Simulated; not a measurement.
# CaO (Fm-3m): K_Ca, q = 0, part 2 of 2

Wanted: the geometry of K_Ca at charge 0 in CaO (Fm-3m), and the states that it brings. We take a cell of 54 host atoms with 1 Ca taken out and 1 K put in.

Plane-wave PAW DFT, r2SCAN; relaxation and single points of a defect supercell.

So far: The starting structure; Relaxing the atoms, r2SCAN.

### Step 3. Single point

Level of this step: plane-wave PAW DFT, r2SCAN; single point of a neutral defect supercell on the structure relaxed with r2SCAN; PAW set soft_1.

The relaxed structure is kept and the sampling changed to a 2×2×2 shifted mesh. This run also reports how far each state near the gap is spread, and the spin density at the nuclei.

The sampling is now a 2×2×2 shifted mesh.

File q0_M1.point/input.yaml:

```yaml
crystal:
  checkpoint: "../q0_M1.relax.run"
  host: checkpoint
basis:
  ecutwfc: 500
  xc_grid: 2
hamiltonian:
  xc: r2scan
  pseudopotentials: { kind: paw, paw: { folder: soft_1 } }
kpoints:
  mp_grid: { grid: [2, 2, 2], shift: [0.5, 0.5, 0.5] }
magnetization:
  spin_polarized: true
  initial_magnetization: 1
  spin_locking: { lock_magnetization: hard }
scf:
  occupations: { method: fermi_dirac, width: 0.01 }
  max_iter: 60
output:
  forces: true
  eigenvalues: true
  charged_corrections:
    epsilon: 3.85
    static_epsilon: 16.67
    defect_position: [0.666667, 0.666667, 0.333333]
  eigenstates: { localisation: true }
  populations: true
  efg: {}
checkpoint:
  read: "../q0_M1.relax.run"
  write: "../q0_M1.point.run"
  compress: false
  write_wavefunctions: false
  write_every: 100000
```

The run is started by

```console
$ dft run input.yaml --threads 4 --pin off --max-ram 15073MiB --backend cpu --events-out ev --progress --plain --runs-dir out
```

Numbers of over 12 decimals in the logs are rounded to 6 here.

What it wrote:

```text
[...]
crystal.checkpoint: the structure is that of <dir>, a `relax` run, at its step 10: its result, under r2scan at a charge of 0 e; 54 atoms read, 0 with a starting moment; crystal.structure_sha256 for this input is
[...]
Crystal: 54 atoms, lattice volume = 744.345 Å³
Basis set: ecut = 500 eV, 18883 PW (Γ), exchange–correlation on 150×150×150 points (8 copies of the dense FFT grid, shifted against one another)
Bands: 270, of which v1, the nominal top of the filled ones, is band 216 counted from 1 (215 counted from 0)
Symmetry: 1 space group operations
[...]
k-points: 4 of 8 (time reversal used)
[...]
Stability of the state it starts from, as read at its close in the collinear treatment: not read, because the mixer in use, unlike msr1, does not test its closes by its own steps (another_mixer); its run was given moments
Starting moments: Σ|m| = 1 μB on 54 of 54 sites; this step starts from the density that it was given
[...]
SCF iter   1: F=—  HF=-64355.604258 eV  |F-HF|=—  |Δ(HF+E_count)|=         —  Δρ=2.66e-3 (↑3.65e-4 ↓2.66e-3)  dr2=3.21e-2  dr2_τ=4.72e-4  dr2_m=1.19e-2  M=1.000 μB ∫|m|=1.211 μB  β_m=1.20  ethr=6.67e-6  ⟨swp⟩=17.2  Hψ=22742  notcnv=0  defer=57
[...]
spin=Collinear: Kerker preconditioning applied to the charge; magnetization (m = ρ↑ − ρ↓) channel mixes plain (no charge-response kernel on spin).
SCF iter   2: F=—  HF=-64355.610084 eV  |F-HF|=—  |Δ(HF+E_count)|=   5.83e-3  Δρ=1.75e-3 (↑9.48e-4 ↓1.75e-3)  dr2=3.91e-2  dr2_τ=1.79e-4  dr2_m=1.45e-3  M=1.000 μB ∫|m|=1.208 μB  β_m=1.20  ethr=6.67e-6  ⟨swp⟩=2.4  Hψ=3504  notcnv=0  defer=342  κ⁻¹=1.0e0(r=1)
[...]
SCF iter  14: F=-64355.612811 eV  HF=-64355.612811 eV  |F-HF|=2.90e-9  |Δ(HF+E_count)|=   1.09e-8  Δρ=5.15e-7 (↑4.70e-7 ↓5.15e-7)  dr2=3.58e-9  dr2_τ=1.17e-10  dr2_m=2.25e-10  M=1.000 μB ∫|m|=1.201 μB  ethr=2.50e-12  ⟨swp⟩=2.1  Hψ=3730  notcnv=0
SCF 1 converged in 14 iterations: F = -64355.612811 eV  dr2 = 3.58e-9
[...]
this state was not tested for a lower state beside it, because the mixer in use, unlike msr1, does not test its closes by its own steps (another_mixer; see scf.mixing.algorithm and scf.lower_state_search)
SCF converged after 14 iterations
Magnetization: 1.0000 μB (216.0000 up, 215.0000 down)
Absolute magnetization: 1.2024 μB (∫|ρ↑−ρ↓|, with the PAW one-centre terms)
[...]
Per-site moments (μB) at R_I (Å): [(-0.00071279, 0.930218), (0.035720, 0.988301), (-0.000868641, 0.988130), [... 51 left out ...]
Free energy (F): -64355.612811 eV
[...]
Internal energy: -64355.608001 eV  (E = F + TS)
E sigma→0 (E₀):  -64355.610406 eV
Entropy (-TS):   -0.004810 eV (-0.089 meV/atom)
Fermi energy:    7.265164 (↑ 9.556743, ↓ 7.264593) eV
[...]
--- Forces (eV/Å), atoms counted from 1 ---
  atom   1  Ca    -0.01492412     0.03174923     0.00613613
  atom   2  O     -0.02146235     0.00937215    -0.00159490
  [... 18 atoms left out ...]
  atom  21  Ca     0.05146864     0.02528479     0.00580574
  [... 6 atoms left out ...]
  atom  28  O     -0.00752010     0.01954607     0.01610680
  [... 3 atoms left out ...]
  atom  32  O      0.00563135     0.01966430     0.01730065
  atom  33  Ca    -0.00251722    -0.00621721    -0.04208969
  atom  34  O     -0.02711325    -0.00872076     0.00008879
  [... 2 atoms left out ...]
  atom  37  Ca     0.00069846     0.01689444     0.02545566
  [... 6 atoms left out ...]
  atom  44  O      0.03210059     0.00481677    -0.00010104
  [... 1 atom left out ...]
  atom  46  O     -0.00347675    -0.02233381    -0.02379237
  [... 3 atoms left out ...]
  atom  50  O      0.00091004    -0.01959193    -0.01848200
  atom  51  K     -0.00081475     0.00126503    -0.00049333
  [... 3 atoms left out ...]
  max |Σ_I F_I| component: 6.58e-2 eV/Å
--- PAW observables at the nuclei: V_zz in 10²¹ V/m², potentials from the cell's mean, atoms counted from 1 ---
  [... 40 lines on atoms farther from the defect left out ...]
  atom  21  Ca V_zz =    -0.850346   η = 0.9664   by run symmetry: allowed
            electrostatic potential = -2216.660288 V   contact ρ = 41613.970335 e/Å³   contact ρ_s (e/Å³): all electrons -0.039103, valence -0.040366
  [... 12 lines on atoms farther from the defect left out ...]
  atom  28  O  V_zz =    -1.318807   η = 0.2466   by run symmetry: allowed
[...]
atom  32  O  V_zz =    -1.385538   η = 0.1318   by run symmetry: allowed
[...]
atom  33  Ca V_zz =    -0.851079   η = 0.8502   by run symmetry: allowed
[...]
atom  34  O  V_zz =    -1.271079   η = 0.4413   by run symmetry: allowed
[...]
atom  37  Ca V_zz =    -0.840718   η = 0.9739   by run symmetry: allowed
[...]
atom  44  O  V_zz =    -1.272656   η = 0.4342   by run symmetry: allowed
[...]
atom  46  O  V_zz =    -1.389239   η = 0.1227   by run symmetry: allowed
[...]
atom  50  O  V_zz =    -1.322336   η = 0.2465   by run symmetry: allowed
[...]
atom  51  K  V_zz =    -0.438878   η = 0.4067   by run symmetry: allowed
[...]
--- Band table (eV; the first three rows and the last of 8) ---
[...]
[... further k-points left out ...]
--- Löwdin populations: 54 sites ---
  site symbol       q [e]    m [muB]
     0     Ca      8.3320    -0.0019
     1      O      7.3486     0.0375
  [... 18 atoms left out ...]
    20     Ca      8.3288    -0.0016
  [... 6 atoms left out ...]
    27      O      7.3303     0.0830
  [... 3 atoms left out ...]
    31      O      7.3355     0.0740
    32     Ca      8.3290    -0.0015
    33      O      7.3230     0.0959
  [... 2 atoms left out ...]
    36     Ca      8.3292    -0.0015
  [... 6 atoms left out ...]
    43      O      7.3233     0.0954
  [... 1 atom left out ...]
    45      O      7.3355     0.0739
  [... 3 atoms left out ...]
    49      O      7.3300     0.0835
    50      K      8.2379    -0.0007
  [... 3 atoms left out ...]
  spilling = 0.017939 (of n_electrons = 431.000000)
```

The job ended after 3.9 min (4 threads of Arm Neoverse V2, shared host; peak memory 5.3 GiB; 15 min of CPU time).

The column dr2 measures how far the density is from self-consistency, as an energy; F and HF (Harris–Foulkes) agree once it is small.

Under r2SCAN at a 2×2×2 shifted mesh the largest force component on this structure is 0.05 eV/Å.

From eigenstates.tsv, first k-point; energies on the run's zero. The participation number counts the atoms that a state is spread over, of 54; bands count from 0.

| spin | band | energy (eV) | occupation | participation | largest share on | share |
| --- | --- | --- | --- | --- | --- | --- |
| down | 208 | 7.007 | 1.00 | 22.5 | O10 | 0.07 |
| down | 209 | 7.031 | 1.00 | 26.2 | O32 | 0.06 |
| down | 210 | 7.050 | 1.00 | 20.6 | O18 | 0.06 |
| down | 211 | 7.104 | 1.00 | 20.8 | O32 | 0.11 |
| down | 212 | 7.108 | 1.00 | 21.0 | O34 | 0.10 |
| down | 213 | 7.191 | 1.00 | 19.7 | O34 | 0.08 |
| down | 214 | 7.343 | 0.00 | 22.6 | O32 | 0.08 |
| down | 215 | 7.351 | 0.00 | 21.0 | O34 | 0.10 |
| down | 216 | 12.093 | 0.00 | 44.5 | Ca5 | 0.03 |
| down | 217 | 12.150 | 0.00 | 44.5 | Ca17 | 0.03 |
| down | 218 | 12.155 | 0.00 | 44.8 | Ca41 | 0.03 |
| up | 210 | 6.949 | 1.00 | 20.1 | O24 | 0.07 |
| up | 211 | 6.971 | 1.00 | 19.9 | O34 | 0.10 |
| up | 212 | 6.983 | 1.00 | 15.6 | O32 | 0.14 |
| up | 213 | 7.126 | 1.00 | 27.9 | O32 | 0.05 |
| up | 214 | 7.223 | 1.00 | 29.7 | O10 | 0.04 |
| up | 215 | 7.228 | 1.00 | 29.6 | O32 | 0.04 |
| up | 216 | 12.094 | 0.00 | 44.5 | Ca5 | 0.03 |
| up | 217 | 12.151 | 0.00 | 44.5 | Ca17 | 0.03 |
| up | 218 | 12.156 | 0.00 | 44.8 | Ca41 | 0.03 |
| up | 219 | 12.624 | 0.00 | 44.9 | Ca29 | 0.03 |
| up | 220 | 12.626 | 0.00 | 44.8 | Ca7 | 0.03 |

Löwdin populations of the atoms near the centre, and their excess over far atoms of the same element, which can also hold differences between inequivalent host sites (the log counts sites from 0):

| atom | distance from the centre (Å) | electrons | excess |
| --- | --- | --- | --- |
| K51 | 0.01 | 8.238 | - |
| O32 | 2.55 | 7.335 | -0.014 |
| O34 | 2.55 | 7.323 | -0.026 |
| O50 | 2.55 | 7.330 | -0.019 |
| O28 | 2.55 | 7.330 | -0.019 |
| O44 | 2.56 | 7.323 | -0.026 |
| O46 | 2.56 | 7.336 | -0.014 |
| Ca21 | 3.38 | 8.329 | -0.005 |

The largest moments in the atoms' spheres: O34 0.09, O44 0.09, O6 0.08, O50 0.08, O28 0.08, O32 0.07 μB.

Contact couplings A = (2/3) μ0 ge μB gN μN ρs / (2S h), for each element's most abundant magnetic isotope:

| atom | isotope | distance from the centre (Å) | contact spin density (e/Å³) | A (MHz) |
| --- | --- | --- | --- | --- |
| O34 | 17O | 2.55 | 0.0765 | -6.9 |
| O44 | 17O | 2.56 | 0.0762 | -6.8 |
| O6 | 17O | 7.19 | 0.0743 | -6.7 |
| O50 | 17O | 2.55 | 0.0665 | -6.0 |
| O28 | 17O | 2.55 | 0.0661 | -5.9 |
| O32 | 17O | 2.55 | 0.0589 | -5.3 |
| O46 | 17O | 2.56 | 0.0588 | -5.3 |
| O18 | 17O | 5.36 | 0.0342 | -3.1 |
| O12 | 17O | 5.36 | 0.0341 | -3.1 |
| O2 | 17O | 5.36 | 0.0323 | -2.9 |

From the caveats of place-levels on the r2SCAN run of this state at a 2×2×2 shifted mesh, each cut to its opening words:

- charge 0 (1 μB): its alignment with the host at atomic sites is doubtful: the cell is too small to show whether the defect's potential has decayed: take a larger one
- charge 0 (1 μB): flagged: stability check not made

### Step 4. Results

| Property | Result |
| --- | --- |
| charge | 0 |
| total moment | 1.00 μB, locked in the input |
| energy gained in the first finished relaxation of this state as set up | 1.19 eV, from the randomly displaced start |
| largest displacement from the ideal sites | 0.16 Å |
| neighbours of K51 | O 2.55, O 2.55, O 2.55, O 2.55, O 2.56, O 2.56 Å |
| move of K51 off its site | 0.00 Å |
| states at the filling edge | filled in part |
| largest moment in an atom's sphere | 0.09 μB on O34; 2 others come within a tenth of that |

What this shows: At charge 0 the cell relaxes by 1.19 eV from its start (a figure that depends in part on that start) in its first finished relaxation; after the last one (r2SCAN) atoms stand up to 0.16 Å from the ideal sites. place-levels (r2SCAN) holds charge 0 at 1 μB, and puts (+1/0) at -0.01 eV (with band filling) and (0/−1) at 0.08 eV above the valence top, with a gap of 4.20 eV. The energy fell by 1.191 eV from the randomly displaced start; against the sites as typed, O32 ends farthest off, by 0.16 Å, once the mean shift is taken out. Under r2SCAN at a 2×2×2 shifted mesh, some levels at the filling edge are filled in part, under a smearing of 0.01 eV. Under r2SCAN the spin or a carrier reads as spread out; as far as it is, those hyperfine couplings shrink as the cell grows and aren't those of a centre alone. Keep in mind: r2SCAN makes the gap too small and tends to spread out bound carriers.

[Logs are printed without paths, hosts, clocks, repeated set-up lines and the standing remarks that a program may print on its own settings, such as how far it seeks lower states.]

[Hosts, paths, dates, database ids (printed as entryN), source tags and the programs' standing remarks are cut or masked in the printed files.]

[A defect's name tells the site on which it was built; relaxed atoms can leave that site.]

[For some hosts the program warned that the k-mesh of the response run may be too coarse for force constants and the static dielectric constant; such warnings are not shown here.]
